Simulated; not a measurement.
# CaF2 (Fluorite, Fm-3m): lattice thermal conductivity, part 2 of 2

Aim: the lattice thermal conductivity of CaF2 (Fluorite) against temperature, and which phonons carry it.

What experiment has found for this phase:
- thermal conductivity 9.76 W/m/K near room temperature (given in “Predicting the lattice thermal conductivity of solids by solving the Boltzmann transport equation: AFLOW - AAPL an automated, accurate and efficient framework”, 2017, arXiv:1611.05481)

DFT LDA, scalar-relativistic, plane waves, PAW.

So far. Step 2 (A first coarse run): The start is under -6.5 GPa at this level and looks like an insulator or semiconductor on this mesh. Step 4 (Tight relaxation): The residual pressure is -0.0034 GPa, small enough for phonons. The relaxed cell has a = 5.326 Å (conventional setting).

### 6. Third-order constants and the Boltzmann equation

The supercell must be wider than twice the pair cutoff, and the number of displaced cells grows with the pairs inside it, which is where the cost lies.

input.yaml reads:

```yaml
crystal:
  lattice:
    - [0.0, 2.6629909465, 2.6629909465]
    - [2.6629909465, 0.0, 2.6629909465]
    - [2.6629909465, 2.6629909465, 0.0]
  atoms:
    - { symbol: Ca, position: [0.0, 0.0, 0.0] }
    - { symbol: F, position: [0.25, 0.25, 0.25] }
    - { symbol: F, position: [0.75, 0.75, 0.75] }
kpoints:
  mp_grid: { grid: [8, 8, 8] }
hamiltonian:
  xc: lda
scf:
  occupations: { method: fixed }
output:
  eigenvalues: true
phonons:
  method: fd
  dielectric: true
  qmesh: [8, 8, 8]
  temperatures: { t_max: 1000, t_step: 50 }
  qpath:
    path:
      - [[0.0, 0.0, 0.0], [0.5, 0.0, 0.5], [0.5, 0.25, 0.75], [0.375, 0.375, 0.75], [0.0, 0.0, 0.0], [0.5, 0.5, 0.5], [0.625, 0.25, 0.625], [0.5, 0.25, 0.75], [0.5, 0.5, 0.5], [0.375, 0.375, 0.75]]
      - [[0.625, 0.25, 0.625], [0.5, 0.0, 0.5]]
    npoints: 10
  third_order: { supercell: [4, 4, 4], pair_cutoff: 4.762 }
  lattice_thermal_conductivity:
    qmesh: [21, 21, 21]
    temperatures: [100.0, 150.0, 200.0, 300.0, 400.0, 500.0, 600.0, 800.0]
    isotope_mass_variance: [{ species: Ca, variance: 0.0002976 }, { species: F, variance: 0.0 }]
    solution: relaxation_time
```

Started as:

```sh
$ dft run input.yaml --threads 18 --pin off --max-ram 92160MiB --backend cuda --events-out ev --progress --plain --runs-dir out
```

Numbers of over 12 decimals in the logs are rounded to 6 here.

The program printed:

```text
Warning: phonons: the dynamical matrix that this run interpolates holds no multipole term above the dipole-dipole one, and a site of this crystal is no centre of inversion, so its interpolated transverse optical and acoustic branches and sound speeds can stay off near Gamma, and the density of states and the thermodynamics with them. What a run solves at a wave vector of phonons.qpoints, Gamma apart, where the deck admits one, is free of this, and under fd what a larger phonons.supercell samples
Warning: phonons.dielectric: true without phonons.rigid_motions: the static dielectric tensor ε⁰ will be withheld (ε∞, Z* and the rows of modes are given); for a crystal or a slab, whose only rigid motions are the translations, set phonons.rigid_motions: translations
Warning: phonons.third_order: as it is cut ahead of every solve, the batch solves 171 displaced supercells where 121 would do. It runs under 768 of the 3072 operations that the crystal's space group holds on the batch's supercell: the batch's rule counts something of the run as laid on the whole of a grid (at basis.xc_grid: 1 a core's charge, or its kinetic-energy density under a functional that reads it; or a nonlocal correlation kernel at every level), which only an operation that permutes or reverses the grid's axes can carry. The force constants lose no accuracy. For the smaller batch, where no nonlocal correlation is read, try basis.xc_grid above 1; [rest of the remark cut]
[...]
concurrent solve slots: 17 of 18 are kept, ahead of what memory takes: no pass of the eigensolver takes more rounds on 17
[...]
Crystal: 24 atoms, lattice volume = 302.154 Å³
Basis set: ecut = 420 eV, 5905 PW (Γ), FFT grids on a1, a2, 2a1−4a2+a3
Bands: 120, of which v1, the nominal top of the filled ones, is band 96 counted from 1 (95 counted from 0)
Symmetry: 16 space group operations
k-points: 34 of 64
[...]
SCF iter   1: F=—  HF=-26933.248613 eV  |F-HF|=—  |Δ(HF+E_count)|=         —  Δρ=2.26e-8  dr2=1.08e-12  ethr=1.00e-12  ⟨swp⟩=3.0  Hψ=10129  notcnv=0
[...]
SCF 1 converged in 2 iterations: F = -26933.248613 eV  dr2 = 1.70e-13
[...]
SCF 2 converged in 3 iterations: F = -3366.656076 eV  dr2 = 3.69e-12
[...]
q = [0.0000, 0.1250, -0.2500] (star 24, supercell 5; hermiticity 9.20e-17, symmetrization 1.65e-16): 120.19 126.25 209.70 267.21 295.05 305.85 307.34 340.50 432.98
[...]
joined force constants: q→R imaginary residual 4.10e-19
  density of states and harmonic sums: on the 24×24×24 q-mesh, interpolated from the force constants of a 8×8×8 supercell (with the dipole–dipole term)
  largest difference from the sums on the solved wave vectors: F 1.66e-3 eV, S 2.16e-6 and C_V 4.83e-7 eV/K
  zero-point energy: 0.149999 eV/cell   skipped modes (ω ≤ 0): 3   left out of the sums: 2.41e-5 of the cell's modes: C_V's classical limit lies that fraction below 3 k_B per atom; for a crystal, a wire or a layer, F and S can be off by more, and a phonons.interpolated_qmesh denser along its periods is the remedy for the sampling
--- Third-order force constants: 171 member SCFs in a 4×4×4 supercell (pair cutoff 4.762 Å, amplitude 0.03 Å, SCF threshold 1.00e-9 eV, Σ member SCF iterations 1385) ---
  symmetry images taken by strict's conditions (phonons.symmetry_images: auto; settled by a core's charge or kinetic-energy density on sites where symmetry forbids the force that would show it, while other sites can bear one)
  2787 force-constant blocks with the first atom in the home cell, fitted with 296 parameters over 31 symmetry orbits; no atom triplet left out
  sum-rule residual: 3.001e-1 → 1.595e-14 eV/Å³; symmetrization residual: 9.489e-3 eV/Å³; largest sum-rule correction relative to its orbit: 2.210e-1, on the orbit of the block of home site 0 with site 2 of cell (-2, -1, 0) and site 2 of cell (-2, -1, 0), whose norm before the correction was 4.577e-1 eV/Å³
--- Lattice thermal conductivity: 21×21×21 mesh (286 irreducible points), tetrahedron method ---
  three-phonon and isotope scattering only; four-phonon, boundary and, in a metal, phonon-electron scattering are left out
  each conductivity is what the modes' populations carry and what the coherences between them add
  conductivity (a third of the tensor's trace), W/(m K), in the relaxation-time approximation:
       T (K)   relaxation time
      100.00           51.0087
      150.00           28.0671
      200.00           20.1610
      300.00           13.3190
      400.00           10.0920
      500.00            8.1864
      600.00            6.9245
      800.00            5.3551
```

Elapsed: 9.3 min, on 1 × NVIDIA GB200 with 18 threads of Arm Neoverse V2, shared host; peak memory 8.4 GiB.

Numbers from this step:

* lowest frequency on the path: 0 cm⁻¹
* zero-point energy: 0.1500 eV/cell
* point group: m-3m
* highest frequency: 486.6 cm⁻¹
* Debye temperature from the second moment: 524 K
* κ at 300 K (relaxation time): 13.32 W/m/K
* dipole term: run
* mean free path at half of κ: 9.03 nm
* share of κ above the three lowest branches: 0.271
* third-order blocks: 2787
* periodic aliases dropped: 0
* largest relative sum-rule correction: 0.2210
* displaced cells, third order: 171

LO-TO term included. The phonon branches at the labelled points (cm⁻¹):

| point | branch 1 | branch 2 | branch 3 | branch 4 | branch 5 | branch 6 | branch 7 | branch 8 | branch 9 |
| --- | --- | --- | --- | --- | --- | --- | --- | --- | --- |
| Γ | 0 | 0 | 0 | 278 | 278 | 339 | 339 | 339 | 487 |
| halfway | 105 | 105 | 214 | 259 | 259 | 272 | 345 | 345 | 460 |
| X | 158 | 197 | 197 | 201 | 201 | 334 | 350 | 350 | 405 |
| halfway | 165 | 196 | 202 | 219 | 231 | 316 | 335 | 356 | 399 |
| W | 175 | 187 | 206 | 264 | 264 | 295 | 295 | 365 | 390 |
| halfway | 172 | 196 | 199 | 250 | 257 | 295 | 318 | 359 | 392 |
| K | 169 | 186 | 226 | 228 | 248 | 302 | 338 | 345 | 394 |
| halfway | 116 | 126 | 206 | 263 | 296 | 305 | 306 | 343 | 438 |
| Γ | 0 | 0 | 0 | 278 | 278 | 339 | 339 | 339 | 487 |
| halfway | 100 | 100 | 175 | 281 | 281 | 325 | 326 | 326 | 449 |
| L | 146 | 146 | 275 | 294 | 294 | 301 | 301 | 350 | 354 |
| halfway | 161 | 185 | 228 | 264 | 268 | 309 | 323 | 343 | 379 |
| U | 169 | 186 | 226 | 228 | 248 | 302 | 338 | 345 | 394 |
| halfway | 172 | 196 | 199 | 250 | 257 | 295 | 318 | 359 | 392 |
| W | 175 | 187 | 206 | 264 | 264 | 295 | 295 | 365 | 390 |
| halfway | 167 | 192 | 218 | 248 | 294 | 297 | 309 | 351 | 382 |
| L | 146 | 146 | 275 | 294 | 294 | 301 | 301 | 350 | 354 |
| halfway | 161 | 185 | 228 | 264 | 268 | 309 | 323 | 343 | 379 |
| K | 169 | 186 | 226 | 228 | 248 | 302 | 338 | 345 | 394 |
| jump to U | 169 | 186 | 226 | 228 | 248 | 302 | 338 | 345 | 394 |
| halfway | 162 | 194 | 208 | 208 | 213 | 325 | 347 | 349 | 402 |
| X | 158 | 197 | 197 | 201 | 201 | 334 | 350 | 350 | 405 |

The phonon branches as a text plot (rows in cm⁻¹):

```
    476 |****                  ******
    456 |    **               *      **
    436 |      *             *
    416 |       *           *          *
    395 |        ***********            *    ********       *****
    375 |                                * **        **   **
    355 |     ************ **             **   ************   ***
    335 |*****  *****   ***  **********  *  ****           ******
    314 |  *       **  *   ****        ** ***   **   *** ***  *
    294 |   *        ****** ****       ****  *************  **
    274 |***** *     **   **  *********  ****    * *  *** **
    253 |    **      ***** ***          *  ************* * ***
    233 |      *    *   *** *          *    ****          *****
    213 |    * ** ***** *    *                 ** *  *        **
    193 |        *********                  ** *******     ******
    172 |   *   *  ********   *       *    * **********   * ***
    152 |      * **        **            ****         ******   **
    132 |  *  *             ** *     * **
    112 |    *               **     *
     91 | * *                 ***    **
     71 |  *                   *    *
     51 |**                     **
     30 |*                       * *
     10 |                         *
         Γ       X    W  K        Γ      L     U  W     L   K|U X
```

Lattice thermal conductivity, RTA xx against temperature:

| temperature (K) | lattice thermal conductivity, RTA xx (W/m/K) |
| --- | --- |
| 100 | 51.0 |
| 150 | 28.1 |
| 200 | 20.2 |
| 300 | 13.3 |
| 400 | 10.1 |
| 500 | 8.19 |
| 600 | 6.92 |
| 800 | 5.36 |

The modes has structure finer than the step of the table below, so its rows give means over 20 cm⁻¹, whole bins alone (the curve runs from -10 to 510 cm⁻¹). Peaks (cm⁻¹: height): Ca 163.3: 0.0151, 294.1: 0.0202, 415.1: 0.00289; F 173.1: 0.0217, 343.1: 0.0565, 392.2: 0.0220.

Phonopy on the run's constants, 19x19x19 mesh, Gaussian sigma 3.7 cm⁻¹. Modes against wavenumber; means over each step; values in 1/cm⁻¹/cell:

| wavenumber (cm⁻¹) | Ca | F |
| --- | --- | --- |
| 0 | 1.2e-5 | 9.9e-6 |
| 20 | 1.2e-4 | 1.1e-4 |
| 40 | 4.9e-4 | 4.6e-4 |
| 60 | 0.00106 | 9.7e-4 |
| 80 | 0.00196 | 0.00176 |
| 100 | 0.00340 | 0.00289 |
| 120 | 0.00557 | 0.00437 |
| 140 | 0.0105 | 0.00704 |
| 160 | 0.0148 | 0.0126 |
| 180 | 0.0134 | 0.0189 |
| 200 | 0.00781 | 0.0130 |
| 220 | 0.00550 | 0.0130 |
| 240 | 0.0135 | 0.0195 |
| 260 | 0.0170 | 0.0249 |
| 280 | 0.0171 | 0.0270 |
| 300 | 0.0166 | 0.0264 |
| 320 | 0.00552 | 0.0257 |
| 340 | 0.00284 | 0.0464 |
| 360 | 0.00118 | 0.0174 |
| 380 | 0.00110 | 0.00836 |
| 400 | 0.00261 | 0.0156 |
| 420 | 0.00280 | 0.00645 |
| 440 | 0.00244 | 0.00373 |
| 460 | 0.00188 | 0.00235 |
| 480 | 8.4e-4 | 9.4e-4 |

Distinct triplets, nearest first. Third order norms, by row:

| sites | side 1 (Å) | side 2 (Å) | side 3 (Å) | norm of the 27 components (eV/Å³) |
| --- | --- | --- | --- | --- |
| Ca-Ca-Ca | 0 | 0 | 0 | 0 |
| F-F-F | 0 | 0 | 0 | 36.61 |
| Ca-F-F | 0 | 2.31 | 2.31 | 16.3 |
| Ca-F-Ca | 0 | 2.31 | 2.31 | 16.69 |
| Ca-F-F | 2.31 | 2.31 | 2.66 | 0.372 |
| F-F-F | 0 | 2.66 | 2.66 | 4.155 |
| Ca-F-F | 2.31 | 2.31 | 3.77 | 0.441 |
| Ca-F-Ca | 2.31 | 2.31 | 3.77 | 0.596 |
| F-F-F | 2.66 | 2.66 | 3.77 | 0.093 |
| Ca-Ca-Ca | 0 | 3.77 | 3.77 | 1.961 |
| Ca-Ca-Ca | 3.77 | 3.77 | 3.77 | 0.144 |
| F-F-F | 0 | 3.77 | 3.77 | 0.462 |
| F-F-F | 3.77 | 3.77 | 3.77 | 0.01 |
| F-F-F | 3.77 | 3.77 | 3.77 | 0.035 |
| Ca-F-F | 2.31 | 2.66 | 4.42 | 0.233 |
| Ca-F-F | 2.31 | 3.77 | 4.42 | 0.081 |
| Ca-F-Ca | 2.31 | 3.77 | 4.42 | 0.162 |
| Ca-F-F | 0 | 4.42 | 4.42 | 0.408 |
| Ca-F-F | 3.77 | 4.42 | 4.42 | 0.021 |
| Ca-F-F | 3.77 | 4.42 | 4.42 | 0.014 |
| Ca-F-F | 2.66 | 4.42 | 4.42 | 0.039 |
| Ca-F-Ca | 3.77 | 4.42 | 4.42 | 0.048 |
| Ca-F-Ca | 3.77 | 4.42 | 4.42 | 0.019 |
| Ca-F-Ca | 0 | 4.42 | 4.42 | 0.402 |
| Ca-F-F | 2.31 | 2.31 | 4.61 | 0.549 |
| F-F-F | 2.66 | 3.77 | 4.61 | 0.027 |
| F-F-F | 2.66 | 3.77 | 4.61 | 0.073 |
| Ca-F-F | 4.42 | 4.42 | 4.61 | 0.026 |
| Ca-F-F | 2.31 | 4.42 | 4.61 | 0.057 |
| F-F-F | 0 | 4.61 | 4.61 | 0.144 |

Born charge (rows field, columns displacement) (e), principal values of the symmetric part by kind of site:

| atom | atoms with these values | low | middle | high | mean |
| --- | --- | --- | --- | --- | --- |
| Ca1 | 1 | 2.38 | 2.38 | 2.38 | 2.38 |
| F2 | 2 | -1.19 | -1.19 | -1.19 | -1.19 |

In full for F2:

```
-1.19  0.00  0.00
 0.00 -1.19  0.00
 0.00  0.00 -1.19
```

RTA, 300 K. Kappa by branch, by row:

| branch (by rank) | mean frequency (THz) | mean rms speed (km/s) | median lifetime (ps) | share of kappa |
| --- | --- | --- | --- | --- |
| 1 | 4.38 | 2.26 | 1.7 | 0.151 |
| 2 | 4.72 | 2.68 | 2.16 | 0.284 |
| 3 | 6.38 | 3.43 | 1.79 | 0.294 |
| 4 | 7.65 | 1.74 | 1.79 | 0.052 |
| 5 | 8.06 | 2.32 | 1.75 | 0.091 |
| 6 | 8.92 | 2.18 | 1.37 | 0.071 |
| 7 | 9.7 | 1.9 | 1.07 | 0.038 |
| 8 | 10.39 | 0.93 | 0.991 | 0.008 |
| 9 | 12.35 | 2.1 | 0.295 | 0.011 |

The spectral kappa at 300 K, relaxation time (W/m/K/THz) by frequency; read off at these points:

| frequency (THz) | spectral kappa at 300 K, relaxation time (W/m/K/THz) |
| --- | --- |
| 0.25 | 0 |
| 0.75 | 1.08 |
| 1.25 | 2.02 |
| 1.75 | 1.43 |
| 2.25 | 1.57 |
| 2.75 | 1.67 |
| 3.25 | 1.48 |
| 3.75 | 1.40 |
| 4.25 | 1.44 |
| 4.75 | 1.22 |
| 5.25 | 1.33 |
| 5.75 | 1.23 |
| 6.25 | 1.23 |
| 6.75 | 1.25 |
| 7.25 | 1.25 |
| 7.75 | 1.16 |
| 8.25 | 1.67 |
| 8.75 | 1.29 |
| 9.25 | 0.942 |
| 9.75 | 0.482 |
| 10.25 | 0.237 |
| 10.75 | 0.0587 |
| 11.25 | 0.0418 |
| 11.75 | 0.0829 |
| 12.25 | 0.0686 |
| 12.75 | 0.0357 |
| 13.25 | 0.0205 |
| 13.75 | 0.00962 |
| 14.25 | 0.00242 |
| 14.75 | 1.1e-5 |

Relaxation-time solution. Table of share of κ carried by shorter paths by mean free path:

| mean free path (nm) | 100 K | 300 K | 800 K |
| --- | --- | --- | --- |
| 0.316 | 0 | 0 | 0.011 |
| 0.464 | 0 | 0.002 | 0.02 |
| 0.681 | 0 | 0.005 | 0.037 |
| 1 | 0 | 0.011 | 0.102 |
| 1.47 | 0 | 0.02 | 0.236 |
| 2.15 | 0.001 | 0.043 | 0.404 |
| 3.16 | 0.002 | 0.118 | 0.517 |
| 4.64 | 0.004 | 0.266 | 0.637 |
| 6.81 | 0.009 | 0.407 | 0.712 |
| 10 | 0.021 | 0.533 | 0.77 |
| 14.7 | 0.049 | 0.632 | 0.799 |
| 21.5 | 0.107 | 0.704 | 0.842 |
| 31.6 | 0.205 | 0.748 | 0.893 |
| 46.4 | 0.288 | 0.789 | 0.905 |
| 68.1 | 0.375 | 0.837 | 0.935 |
| 100 | 0.445 | 0.881 | 0.935 |
| 147 | 0.521 | 0.894 | 0.969 |
| 215 | 0.572 | 0.928 | 1 |
| 316 | 0.65 | 0.928 | 1 |
| 464 | 0.69 | 0.965 | 1 |
| 681 | 0.777 | 1 | 1 |
| 1000 | 0.795 | 1 | 1 |
| 1470 | 0.862 | 1 | 1 |
| 2150 | 0.862 | 1 | 1 |
| 3160 | 0.894 | 1 | 1 |
| 4640 | 1 | 1 | 1 |

300 K; a sample spread over frequency. Mode lifetimes, by row, the first 40 of 90 rows:

| q1 | q2 | q3 | branch | frequency (THz) | rms speed (km/s) | three-phonon rate (1/ps) | isotope rate (1/ps) | lifetime (ps) | mean free path (nm) |
| --- | --- | --- | --- | --- | --- | --- | --- | --- | --- |
| 0 | 0.0476 | 0.0476 | 1 | 0.601 | 3.36 | 0.0278 | 3.89e-7 | 36 | 121 |
| 0.0476 | 0.0952 | 0.1905 | 1 | 1.832 | 3.55 | 0.206 | 6.09e-5 | 4.86 | 17.3 |
| 0 | 0.1429 | 0.2381 | 1 | 2.596 | 3.33 | 0.328 | 2.63e-4 | 3.04 | 10.1 |
| 0 | 0.1429 | 0.2857 | 1 | 3.048 | 3.19 | 0.39 | 5.56e-4 | 2.56 | 8.16 |
| 0 | 0.2381 | 0.2857 | 2 | 3.377 | 3.47 | 0.641 | 8.36e-4 | 1.56 | 5.4 |
| 0.0476 | 0.1429 | -0.2381 | 1 | 3.67 | 3.18 | 0.547 | 0.00137 | 1.82 | 5.8 |
| 0 | 0.0476 | -0.3333 | 2 | 3.927 | 2.12 | 0.2 | 0.00253 | 4.94 | 10.5 |
| 0 | 0.1905 | -0.2381 | 2 | 4.146 | 2.51 | 0.206 | 0.00376 | 4.77 | 12 |
| 0.0476 | 0.0952 | 0.4286 | 2 | 4.323 | 2.68 | 0.296 | 0.00482 | 3.32 | 8.91 |
| 0 | 0.2381 | 0.381 | 2 | 4.433 | 3.85 | 0.722 | 0.00488 | 1.38 | 5.3 |
| 0.0476 | 0.0952 | 0.4762 | 2 | 4.556 | 2.47 | 0.305 | 0.00707 | 3.2 | 7.92 |
| 0 | 0.381 | 0.381 | 1 | 4.715 | 3.03 | 0.883 | 0.00534 | 1.13 | 3.41 |
| 0 | 0.0952 | 0.2381 | 3 | 4.827 | 5.87 | 0.514 | 0.00616 | 1.92 | 11.3 |
| 0.0476 | 0.2381 | -0.4286 | 1 | 4.95 | 1.7 | 0.453 | 0.00887 | 2.17 | 3.69 |
| 0.0476 | 0.1429 | -0.4286 | 2 | 5.04 | 2.87 | 0.362 | 0.00827 | 2.7 | 7.75 |
| 0 | 0.3333 | -0.3333 | 1 | 5.137 | 0.08 | 1.36 | 6.44e-4 | 0.733 | 0.0604 |
| 0 | 0.4286 | 0.4286 | 1 | 5.225 | 3.33 | 2.34 | 1.10e-28 | 0.427 | 1.42 |
| 0.0476 | 0.4286 | 0.4762 | 2 | 5.309 | 1.63 | 1.02 | 0.00476 | 0.979 | 1.6 |
| 0 | 0.1905 | 0.4762 | 2 | 5.405 | 3.27 | 0.432 | 0.00663 | 2.28 | 7.45 |
| 0 | 0.381 | -0.4762 | 2 | 5.533 | 2.32 | 0.542 | 0.00838 | 1.82 | 4.23 |
| 0.1905 | 0.4286 | -0.3333 | 2 | 5.666 | 0.43 | 1.05 | 3.43e-4 | 0.949 | 0.407 |
| 0 | 0.1429 | 0.2857 | 3 | 5.777 | 5.33 | 0.4 | 0.0076 | 2.45 | 13.1 |
| 0.1905 | 0.4286 | -0.2381 | 3 | 5.872 | 1.95 | 0.374 | 0.00722 | 2.63 | 5.11 |
| 0.0476 | 0.3333 | 0.4762 | 3 | 6.034 | 4.29 | 1.36 | 2.69e-5 | 0.734 | 3.15 |
| 0.0476 | 0.4762 | -0.4762 | 4 | 6.229 | 2.43 | 0.393 | 0.00191 | 2.53 | 6.14 |
| 0 | 0.381 | -0.4286 | 3 | 6.405 | 2.57 | 0.513 | 7.46e-4 | 1.95 | 5 |
| 0.1429 | 0.2857 | -0.4286 | 3 | 6.619 | 3.75 | 1.53 | 6.10e-4 | 0.653 | 2.45 |
| 0.0476 | 0.3333 | 0.381 | 3 | 6.778 | 4.69 | 1.63 | 1.47e-6 | 0.613 | 2.88 |
| 0.1429 | 0.3333 | 0.4762 | 3 | 6.9 | 4.48 | 1.61 | 3.54e-5 | 0.622 | 2.78 |
| 0 | 0.2381 | -0.381 | 3 | 7.024 | 2.45 | 0.566 | 0.0086 | 1.74 | 4.25 |
| 0 | 0.1429 | -0.3333 | 3 | 7.118 | 0.98 | 0.602 | 0.0137 | 1.63 | 1.59 |
| 0.0952 | 0.3333 | -0.4762 | 4 | 7.225 | 1.54 | 0.674 | 0.0113 | 1.46 | 2.25 |
| 0 | 0.381 | -0.381 | 5 | 7.329 | 3.2 | 0.413 | 0.0228 | 2.29 | 7.33 |
| 0.0952 | 0.2857 | -0.381 | 4 | 7.412 | 0.45 | 0.659 | 0.0206 | 1.47 | 0.659 |
| 0 | 0.2857 | 0.4762 | 5 | 7.474 | 1.58 | 0.668 | 0.0189 | 1.46 | 2.3 |
| 0 | 0.2857 | 0.2857 | 5 | 7.58 | 1.42 | 0.627 | 0.0149 | 1.56 | 2.21 |
| 0 | 0.2857 | -0.3333 | 4 | 7.662 | 2.45 | 0.867 | 1.44e-4 | 1.15 | 2.83 |
| 0 | 0.2381 | -0.4762 | 5 | 7.745 | 0.96 | 0.75 | 0.0153 | 1.31 | 1.26 |
| 0.0952 | 0.2381 | 0.3333 | 4 | 7.805 | 1.05 | 0.485 | 0.0187 | 1.98 | 2.09 |
| 0.0952 | 0.1905 | 0.3333 | 4 | 7.899 | 0.94 | 0.438 | 0.0148 | 2.21 | 2.07 |

Without the LO-TO term. Gamma linewidths, by row:

| branch | frequency (cm⁻¹) | three-phonon rate (1/ps) | isotope rate (1/ps) | FWHM (cm⁻¹) |
| --- | --- | --- | --- | --- |
| 4 | 277.5 | 0.349 | 0.0189 | 1.95 |
| 5 | 277.5 | 0.349 | 0.0189 | 1.95 |
| 6 | 277.5 | 0.349 | 0.0189 | 1.95 |
| 7 | 338.9 | 0.808 | 2.14e-33 | 4.29 |
| 8 | 338.9 | 0.808 | 2.14e-33 | 4.29 |
| 9 | 338.9 | 0.808 | 2.14e-33 | 4.29 |

W/m/K, third of the trace; RTA populations with a boundary rate v/L added to each mode (Matthiessen's rule). Kappa by grain size, by row:

| T (K) | bulk | 10 nm | 30 nm | 100 nm | 300 nm | 1000 nm | 10000 nm | 100000 nm |
| --- | --- | --- | --- | --- | --- | --- | --- | --- |
| 100 | 50.85 | 6.383 | 12.78 | 21.91 | 30.36 | 38.41 | 48.01 | 50.5 |
| 300 | 12.86 | 6.056 | 8.437 | 10.38 | 11.55 | 12.31 | 12.79 | 12.85 |
| 600 | 6.375 | 3.948 | 4.929 | 5.64 | 6.029 | 6.248 | 6.361 | 6.374 |

W/m/K, third of the trace; RTA populations with the isotope rates scaled. Kappa by mass disorder, by row:

| T (K) | no isotopes | as typed | variance x 3 | variance x 10 | variance x 30 |
| --- | --- | --- | --- | --- | --- |
| 100 | 52.41 | 50.85 | 48.3 | 42.42 | 34.15 |
| 300 | 12.97 | 12.86 | 12.63 | 11.99 | 10.74 |
| 600 | 6.405 | 6.375 | 6.319 | 6.14 | 5.743 |

At 300 K the relaxation-time value is 13.3 W/(m K).

### 7. Outcome

```
highest frequency                          : 486.6 cm⁻¹
Debye temperature from the second moment   : 524 K
κ at 300 K (relaxation time)               : 13.32 W/m/K
mean free path at half of κ                : 9.03 nm
share of κ above the three lowest branches : 0.271
```

The lattice of CaF2 (Fluorite) conducts 13.3 W/(m K) at 300 K by LDA (mean over directions, relaxation-time solution). Above 300 K the relaxation-time κ falls as T^-0.93, near the 1/T law of three-phonon scattering. Grains of 100 nm would keep 81 % of the bulk value at 300 K, and grains of 1 µm 96 %. Removing the natural isotope disorder raises κ at 300 K by 1 %. A measured thermal conductivity near room temperature is 9.76 W/m/K (arXiv:1611.05481); the calculated 13.3 W/m/K differs by +36 %. The relaxed cell is 7 % smaller in volume than the database cell, which stiffens most phonons and usually raises κ; no run here tested that. Four-phonon, defect and boundary scattering, which are left out, would lower the calculated value; thermal expansion is left out too. The last run computed the relaxation-time solution alone; it counts normal processes as resistive, so the full solution usually lies higher, most of all in good conductors. The sum rules changed one orbit of cubic constants by up to 22 %; by the manual a large change points to a short cutoff or, on a small and distant orbit, to noisy forces. The conductivities include the coherence part between close branches; the shares for grains, isotopes, branches and paths are of the relaxation-time populations alone. Cubic couplings among atoms farther apart than the pair cutoff are dropped, and neither the cutoff nor the q-mesh was shown to be converged here. The interpolation has no quadrupole term, so branches near the zone centre are less sure, since this crystal has sites that are not centres of inversion. The PAW files were made for PBE and are used here under another functional, for which the program regenerates the frozen cores. The cell of these runs is 7 % smaller in volume than the database cell; frequencies and all that rests on them shift with it.

[Logs are printed without paths, hosts, clocks, repeated set-up lines and the standing remarks that a program may print on its own settings, such as how far it seeks lower states.]

[Hosts, paths, dates, database ids (printed as entryN), source tags and the programs' standing remarks are cut or masked in the printed files.]

[A step with changed settings may run another functional than the one named; its input shows which.]
